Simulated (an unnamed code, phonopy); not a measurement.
## Cu (Copper): free energy at 0 K against volume, fitted and tested on a withheld row

System: Cu (Copper), 1 Cu in the cell, space group Fm-3m. From the study “Quasi-harmonic thermodynamics of Cu (Copper, Fm-3m)”.

Method: DFT LDA, scalar-relativistic, plane waves, PAW (unnamed code). The q-mesh is coarse, and the expansion can converge slowly with it. C_P at room temperature is 97 % of the classical 3R an atom; C_V is 95 %, and the rest is expansion work. In this metal the study includes the electrons' free energy, which adds a term that grows with temperature, so the heat capacities need not level off at 3R.

Results; the value marked ? is withheld:

```tsv
volume (Å³/atom)	free energy at 0 K (meV/atom)
10.891	2.63
11.056	3.04
11.32	?
11.54	19.09
11.765	32.95
```

Q: Choose a law, fit it, and give the withheld free energy at 0 K (volume = 11.32 Å³/atom).

**Law.** Energy against volume follows the Birch–Murnaghan form, which is a polynomial in the Eulerian strain: second order (which fixes B′ at 4), a parabola in t = (V/11.32)^(−2/3) − 1. In symbols, E = c0 + c1 t + c2 t², with free energy at 0 K in meV/atom.

**Fit.** Least squares on 4 rows gives c0 = 9.2704, c1 = -599.328 and c2 = 13180.4.

```tsv
volume (Å³/atom)	t	computed	fit	computed − fit
10.891	0.026091	2.63	2.606	0.024
11.056	0.015856	3.04	3.081	-0.041
11.54	-0.01275	19.09	19.055	0.035
11.765	-0.025378	32.95	32.969	-0.019
```

The slope vanishes at t = 0.02274, so the minimum lies at V = 11.32 × (1 + t)^(−3/2) = 10.94 Å³/atom. There B = V d²E/dV² = (4/9)(1 + t)² (d²E/dt²) / V = 179 GPa.

**Prediction.** At volume = 11.32 Å³/atom, t = 0, so the law predicts 9.270 meV/atom. The computed value is 9.25 meV/atom, 0.020 below the prediction. The row lies between fitted rows, so this is an interpolation.

Wall times in the study that this comes from, which may hold more runs than are used here (unnamed code, LDA, Cu, 1 atom), all on 8 threads of Arm Neoverse V2, shared host:

| run | k-mesh | cutoff | q-mesh | wall time |
| --- | --- | --- | --- | --- |
| SCF | 8×8×8 | 420 eV | – | 0.23 s |
| cell relaxation | 10×10×10 | 420 eV | – | 0.83 s |
| cell relaxation | 20×20×20 | 420 eV | – | 1.3 s |
| cell relaxation | 24×24×24 | 420 eV | – | 1.7 s |
| DFPT phonons and thermal expansion | 24×24×24 | 487.2 eV | 3×3×3 | 7.1 min |

[Logs are printed without paths, hosts, clocks, repeated set-up lines and the standing remarks that a program may print on its own settings, such as how far it seeks lower states.]

[Hosts, paths, dates, database ids (printed as entryN), source tags and the programs' standing remarks are cut or masked in the printed files.]

[A step with changed settings may run another functional than the one named; its input shows which.]
